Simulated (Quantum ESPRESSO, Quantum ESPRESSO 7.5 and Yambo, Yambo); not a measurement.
# ZrS2 (P-3m1): G0W0 on several meshes in Yambo

Wanted: mesh dependence of G0W0 for ZrS2 (P-3m1).

Calculated with Quantum ESPRESSO 7.5 and Yambo 5.3.0; PBE and many-body steps on it, plane waves.

**1. The starting structure**

The structure is trigonal, space group P-3m1 (No. 164). Conventional cell: a = 3.691 Å, b = 3.691 Å, c = 6.041 Å, α = 90.00°, β = 90.00°, γ = 120.00°. Nearest to Zr lie 6 S at 2.57 Å. Nearest to S lie 3 Zr at 2.57 Å. Farther neighbours and most contacts between anions are not listed.

The cell and positions are those that the Materials Project relaxed with its own functionals (PBE, PBE+U or r2SCAN), kept fixed.

**2. Empty states on the mesh, 6×6×4 mesh, 309 bands**

This step: Quantum ESPRESSO 7.5; DFT, PBE, plane waves, norm-conserving pseudopotentials.

The sums over transitions need many empty states on a uniform mesh; this step solves for them.

pw.in reads:

```
&control
  calculation = 'nscf'
  prefix = 'x'
  outdir = 'o'
  pseudo_dir = 'pseudo'
/
&system
  ibrav = 0
  nat = 3
  ntyp = 2
  ecutwfc = 58.0
  nbnd = 309
  force_symmorphic = .true.
/
&electrons
  conv_thr = 1e-9
  electron_maxstep = 80
  diago_full_acc = .true.
  diago_thr_init = 5e-6
/
ATOMIC_SPECIES
  Zr 91.224 Zr.upf
  S 32.06 S.upf
CELL_PARAMETERS angstrom
  3.6913825498 0.0000000000 0.0000000000
  -1.8456912749 3.1968310632 0.0000000000
  0.0000000000 0.0000000000 6.0410770100
ATOMIC_POSITIONS crystal
  Zr 0.0000000000 0.0000000000 0.0000000000
  S 0.6666666667 0.3333333333 0.7620900300
  S 0.3333333333 0.6666666667 0.2379099700
K_POINTS automatic
  6 6 4 0 0 0
```

Launch:

```
> OMP_NUM_THREADS=1 mpirun -n 4 pw.x -nk 4 -in pw.in > pw.out
```

Log:

```text
Program PWSCF v.7.5 starts

     This program is part of the open-source Quantum ESPRESSO suite
     for quantum simulation of materials; please cite
         "P. Giannozzi et al., J. Phys.:Condens. Matter 21 395502 (2009);
         "P. Giannozzi et al., J. Phys.:Condens. Matter 29 465901 (2017);
         "P. Giannozzi et al., J. Chem. Phys. 152 154105 (2020);
     in publications or presentations arising from this work. More details at

     Atomic positions and unit cell read from directory:
     o/x.save/

     Message from routine setup:
[...]
52.2101  52.2101  52.7118  52.8142  52.8142  53.5921  53.8498  55.7779
     [... 27 further rows ...]
   140.4545 140.4545 141.1473 141.9946 141.9946 143.9689 143.9689 143.9785
   143.9785 144.5576 144.6833 144.8702 144.8702

          k = 0.0000 0.1925 0.0000 (  3585 PWs)   bands (ev):

     [... further k-points ...]

     highest occupied, lowest unoccupied level (ev):     6.4410    7.5104

     XML data file, pseudopotentials, collected wavefunctions

=------------------------------------------------------------------------------=
   JOB DONE.
=------------------------------------------------------------------------------=
```

Wall time 96 s (4 MPI ranks of Arm Neoverse V1, shared host); peak memory 0.61 GiB.

Numbers from this step:

* gap: 1.069 eV
* k of the valence top: 0, 0, 0
* k of the conduction bottom: 0, -0.5, -0.5
* least direct gap: 1.628 eV
* k points computed: 24
* lowest point of the top converged band, above the valence top: 138.1203 eV

On this mesh the gap is 1.069 eV.

The density comes from a self-consistent run that is not shown.

**3. Conversion and set-up**

This step: Yambo 5.3.0; conversion and set-up on PBE, plane waves, norm-conserving pseudopotentials.

The states are converted to the many-body program's format and the q mesh is built.

Launch:

```
> (cd o/x.save; p2y > p2y.log; mv SAVE ../..); yambo > setup.log
```

Log:

```text
 Yambo, version 5.3.0

 [02] CORE Variables Setup
 =========================

  [02.01] Unit cells
  ==================

  Cell kind             :  HCP
  Atoms in the cell     :  Zr  S
  number of Zr atoms    :  1
  number of S  atoms    :  2

  List of atomic masses
  Mass of Zr    :  91.22400
  Mass of S     :  32.06000

  List of atomic coordinates    : [cc]
  Zr1       :  0.000000  0.000000  0.000000  order 1
  S1       :  3.487851  2.013712  8.700005  order 2
  S2       : -0.34879E-09   4.0274       2.7160      order 3

[...]
Q [ 1]         [rlu]:  0.000000  0.000000  0.000000
 Q [ 2]         [rlu]:  0.000000  0.000000  0.250000
 Q [ 3]         [rlu]:  0.000000  0.000000 -0.500000
[...]
Q [ 8]         [rlu]: -0.18989E-17  0.33333      0.25000
 Q [ 9]         [rlu]: -0.18989E-17  0.33333     -0.50000
 Q [10]         [rlu]:  0.28483E-17 -0.50000       0.0000
     [... 12 further rows ...]
 Q [23]         [rlu]: -0.18989E-17  0.33333     -0.25000
 Q [24]         [rlu]: -0.166667  0.500000 -0.250000

  [03.01] X indexes
  =================

   [03.01.01] Sigma indexes
   ========================

 [06] Game Over & Game summary
```

**4. 6×6×4**

G0W0 replaces the xc potential by the self-energy, built once from these orbitals. Only a window of levels is corrected, while the sums run over the empty bands that the input names.

This step: G0W0 on PBE, plane waves, norm-conserving pseudopotentials.

gw2.in reads:

```
HF_and_locXC
gw0
dyson
ppa
em1d
rim_cut
RandQpts= 1000000
RandGvec= 1 RL
EXXRLvcs= 58 Ry
VXCRLvcs= 232 Ry
Chimod= "HARTREE"
% BndsRnXp
 1 | 133 |
%
NGsBlkXp= 10 Ry
% LongDrXp
 1 | 1 | 1 |
%
% GbndRnge
 1 | 133 |
%
DysSolver= "n"
ExtendOut
PPAPntXp= 27.21138 eV
% QPkrange
 1 | 1 | 11 | 14 |
 12 | 12 | 11 | 14 |
%
```

Launch:

```
> OMP_NUM_THREADS=1 mpirun -n 4 yambo -F gw2.in -J gw2 -C gw2 > gw2.log
```

Log:

```text
 Yambo, version 5.3.0

 [02] CORE Variables Setup
 =========================

  [... cell, symmetries and grids as in the set-up ...]

  [02.05] Energies & Occupations
  ==============================

  [X] === General ===
  [X] Electronic Temperature                        :  0.000000  0.000000 [eV K]
  [X] Bosonic    Temperature                        :  0.000000  0.000000 [eV K]
  [X] Finite Temperature mode                       : no
  [X] El. density                                   :  0.33666E+24 [cm-3]
  [X] Fermi Level                                   :  6.440968 [eV]

  [X] === Gaps and Widths ===
  [X] Conduction Band Min                           :  1.069428 [eV]
  [X] Valence Band Max                              :  0.000000 [eV]
  [X] Filled Bands                                  :  12
  [X] Empty Bands                                   :   13  309
  [X] Direct Gap                                    :  1.627830 [eV]
  [X] Direct Gap localized at k                     :  1
  [X] Indirect Gap                                  :  1.069428 [eV]
  [X] Indirect Gap between kpts                     :   1  12
  [X] Last valence band width                       :  1.702108 [eV]
  [X] 1st conduction band width                     :  1.263477 [eV]

 [03] Transferred momenta grid and indexing
 ==========================================

 IBZ Q-points                                      :  24
 BZ  Q-points                                      :  144

 K/Q-points units:
 rlu = crystal or reduced units; cc = cartesian coordinates; iku = interal k-units

 Q [ 1]         [rlu]:  0.000000  0.000000  0.000000
 Q [ 2]         [rlu]:  0.000000  0.000000  0.250000
 Q [ 3]         [rlu]:  0.000000  0.000000 -0.500000
 Q [ 4]         [rlu]: -0.94945E-18  0.16667       0.0000
 Q [ 5]         [rlu]: -0.94945E-18  0.16667      0.25000
 Q [ 6]         [rlu]: -0.94945E-18  0.16667     -0.50000
 Q [ 7]         [rlu]: -0.18989E-17  0.33333       0.0000
 Q [ 8]         [rlu]: -0.18989E-17  0.33333      0.25000
 Q [ 9]         [rlu]: -0.18989E-17  0.33333     -0.50000
 Q [10]         [rlu]:  0.28483E-17 -0.50000       0.0000
     [... 12 further rows ...]
 Q [23]         [rlu]: -0.18989E-17  0.33333     -0.25000
 Q [24]         [rlu]: -0.166667  0.500000 -0.250000

 [04] Coloumb potential Random Integration (RIM)
 ===============================================

  [04.01] RIM initialization
  ==========================

  * Diagonal components only detected *

  8 x (sBL volume)        :  0.028645 [a.u.]
  sBZ random points       :  1000000
  Points outside the sBZ  :   7980387
  RL volume               :  0.515608 [a.u.]
  Integrated volume       :  0.516875 [a.u.]

  [04.02] RIM integrals
  =====================

  Gamma point sphere radius             :  0.055501 [a.u.]
  Points outside the sphere             :   800066
  [Int_sBZ(q=0) 1/q^2]*(Vol_sBZ)^(-1/3) =:  7.696735
                                 should be <:  7.795600

  Summary of Coulomb integrals for non-metallic bands |Q|[au] RIM/Bare

  Q [1] 0.100000E-4 0.987318 * Q [2] 0.137596 0.989928
  Q [4] 0.173344 1.086767 * Q [5] 0.221317 1.046913
  Q [22] 0.221317 1.047704 * Q [3] 0.275193 1.007135
  Q [13] 0.300241 1.031243 * Q [6] 0.325237 1.014072
  Q [14] 0.330269 1.023796 * Q [7] 0.346689 1.023817
  Q [23] 0.372996 1.019603 * Q [8] 0.372996 1.019297
[...]
Q [18] 0.534854 1.009849 * Q [11] 0.537929 1.011170
  Q [12] 0.588359 1.009100 * Q [19] 0.600483 1.009522
  Q [20] 0.616046 1.008866 * Q [21] 0.660538 1.007649

 [WARNING] [Xp] User bands 1-133 break level degeneracy

 [05] Dipoles
 ============

  [05.01] Setup: observables and procedures
  =========================================

  [WARNING] [x,Vnl] slows the Dipoles computation. To neglect it rename the ns.kb_pp file

 [06] Dynamic Dielectric Matrix (PPA)
 ====================================

 [WR./gw2//ndb.pp]---------------------------------------------------------------
  Brillouin Zone Q/K grids (IBZ/BZ)                :   24  144   24  144
  RL vectors                                       :   4559 [WF]
  Coulomb cutoff potential                         : none
  Electronic Temperature                           :  0.000000 [K]
  Bosonic    Temperature                           :  0.000000 [K]
  PPA    diel. fun.  energies                      : Perdew, Burke & Ernzerhof(X)+Perdew, Burke & Ernzerhof(C)
  wavefunctions                                    : Perdew, Burke & Ernzerhof(X)+Perdew, Burke & Ernzerhof(C)
  Global Gauge                                     : length
  X matrix size                                    :  263
  X band range                                     :    1  133
  X e/h energy range                               : -1.000000 -1.000000 [eV]
  X Time ordering                                  : R
  X Hxc Kernel                                     : HARTREE
  X Drude frequency                                :  0.000000  0.000000
  X poles                                          :  100.0000 [o/o]
  RL vectors in the sum                            :   4559
  [r,Vnl] included                                 : yes
  Field direction                                  :  0.577350E-5  0.577350E-5  0.577350E-5
  BZ energy Double Grid                            : no
  BZ energy DbGd points                            : 0
  BZ Q point size factor                           : -1.000000
  X Optical Averaged directions                    : none

 [07] Local Exchange-Correlation + Non-Local Fock
 ================================================

 [VXC] Plane waves :  28651
 [EXS] Plane waves :   3657

 QP @ state[ 1 ] K range:  1  1
 QP @ state[ 1 ] b range:  11  14
 QP @ state[ 2 ] K range:  12  12
 QP @ state[ 2 ] b range:  11  14

 [xc] Functional : Perdew, Burke & Ernzerhof(X)+Perdew, Burke & Ernzerhof(C)
 [xc] LIBXC used to calculate xc functional
  PP Number of Atomic Species                      :  2
  NLCC RL compoments                               :  28651
  PP Number of Atomic Species                      :  2
  NLCC RL compoments                               :  28651

 [xc] E_xc :  -10.44509 [Ha]
      E_xc :  -20.89019 [Ry]

  Local XC kind (lXC) : Perdew, Burke & Ernzerhof(X)+Perdew, Burke & Ernzerhof(C)
  Non-Local XC kind (nlXC) : Hartree-Fock

  Corrections @ K [1] :  [eV]
 <11|nlXC|11> = -15.89455 -0.61223E-17 <11|lXC|11> = -13.58302 -0.47204E-16
 <12|nlXC|12> = -15.71203  0.36290E-17 <12|lXC|12> = -13.26534 -0.18882E-15
 <13|nlXC|13> = -8.614223 -0.19928E-17 <13|lXC|13> = -14.00738  0.37763E-15
 <14|nlXC|14> = -8.614488 -0.33550E-18 <14|lXC|14> = -14.00738  0.000000

  Corrections @ K [12] :  [eV]
 <11|nlXC|11> = -16.12297 -0.12794E-17 <11|lXC|11> = -13.27497  0.14161E-15
 <12|nlXC|12> = -15.89191 -0.60494E-17 <12|lXC|12> = -13.09701  0.37763E-15
 <13|nlXC|13> = -8.304710  0.24199E-17 <13|lXC|13> = -12.90075 -0.94408E-16
 <14|nlXC|14> = -8.705115  0.14086E-18 <14|lXC|14> = -15.29715  0.28323E-15

 [08] Dyson equation: Newton solver
 ==================================

  [08.01] G0W0 (W PPA)
  ====================

  [  GW  ] Bands range     :    1  133
  [GW/PPA] G damping       :  0.100000 [eV]

  QP @ state[ 1 ] K range:  1  1
  QP @ state[ 1 ] b range:  11  14
  QP @ state[ 2 ] K range:  12  12
  QP @ state[ 2 ] b range:  11  14

   Sc/G bands                                       :    1  133
   Sc/G damping                                     :  0.100000 ev
   Sc bands terminator                              : no
   Sx RL components                                 :   3657

   QP @ state[ 1 ] K range                          :  1  1
   QP @ state[ 1 ] b range                          :  11  14
   QP @ state[ 2 ] K range                          :  12  12
   QP @ state[ 2 ] b range                          :  11  14
   GF energies kind                                 : Perdew, Burke & Ernzerhof(X)+Perdew, Burke & Ernzerhof(C)
   GF WF`s kind                                     : Perdew, Burke & Ernzerhof(X)+Perdew, Burke & Ernzerhof(C)
   Xs energies kind                                 : Perdew, Burke & Ernzerhof(X)+Perdew, Burke & Ernzerhof(C)
   Xs WF`s kind                                     : Perdew, Burke & Ernzerhof(X)+Perdew, Burke & Ernzerhof(C)

 [11] Game Over & Game summary
```

This step gave:

```
G0W0 gap on the points computed              : 2.129 eV
starting gap on the mesh                     : 1.069 eV
k of the valence top                         : 0, 0, 0
k of the conduction bottom                   : 0, -0.5, -0.5
least direct G0W0 gap on the computed points : 2.881 eV
Z at the valence top                         : 0.7726
Z at the conduction bottom                   : 0.7889
```

The gap on the mesh goes from 1.07 eV to 2.13 eV, a correction of +1.06 eV.

**5. Empty states on the mesh, 3×3×2 mesh, 133 bands**

This step: Quantum ESPRESSO 7.5; DFT, PBE, plane waves, norm-conserving pseudopotentials.

pw.in: that of step 2 with these lines changed.

```diff
@@ -11,3 +11,3 @@
   ecutwfc = 58.0
-  nbnd = 309
+  nbnd = 133
   force_symmorphic = .true.
@@ -32,2 +32,2 @@
 K_POINTS automatic
-  6 6 4 0 0 0
+  3 3 2 0 0 0
```

Launch:

```
> OMP_NUM_THREADS=1 mpirun -n 4 pw.x -nk 4 -in pw.in > pw.out
```

Log:

```text
[banner, memory and clock lines left out]
Program PWSCF v.7.5 starts

     Atomic positions and unit cell read from directory:
     o/x.save/

     Message from routine setup:
     using ibrav=0 with symmetry is DISCOURAGED, use correct ibrav instead

     G-vector sticks info

     bravais-lattice index     =            0
     lattice parameter (alat)  =       6.9757  a.u.
     unit-cell volume          =     481.0827 (a.u.)^3
     number of atoms/cell      =            3
     number of atomic types    =            2
     number of electrons       =        24.00
[...]
[... 5 further rows ...]
[...]
79.3411  79.7092  79.7092  80.7072  80.7072

          k = 0.0000 0.3849 0.0000 (  3582 PWs)   bands (ev):

[...]
50.6554  51.0631  51.4649  52.3569  52.6411  53.1959  54.2649  54.9009
     [... 5 further rows ...]
    74.3256  74.5135  75.0544  75.6916  75.9865  76.6709  76.8089  77.3345
    78.0410  78.9299  79.2360  79.7509  79.7537

          k = 0.0000 0.3849-0.3055 (  3576 PWs)   bands (ev):

     [... further k-points ...]

     highest occupied, lowest unoccupied level (ev):     6.4410    7.7139

     XML data file, pseudopotentials, collected wavefunctions
```

Wall time 9.3 s (4 MPI ranks); peak memory 0.35 GiB; 37 s of CPU time.

This step gave:

- gap: 1.273 eV
- k of the valence top: 0, 0, 0
- k of the conduction bottom: 0, 0.3333, -0.5
- least direct gap: 1.628 eV
- k points computed: 6
- lowest point of the top converged band, above the valence top: 73.3127 eV

On this mesh the gap is 1.273 eV.

[end of part 1 of 2]

[Paths, hosts, dates, memory and timing lines, banners, echoed tables and standing remarks are left out of the program output.]

[Logs are printed without paths, hosts, clocks, repeated set-up lines and the standing remarks that a program may print on its own settings, such as how far it seeks lower states.]

[Runs of the session that timed out or met a known fault of the program may be left out.]

[Hosts, paths, dates, database ids (printed as entryN), source tags and the programs' standing remarks are cut or masked in the printed files.]
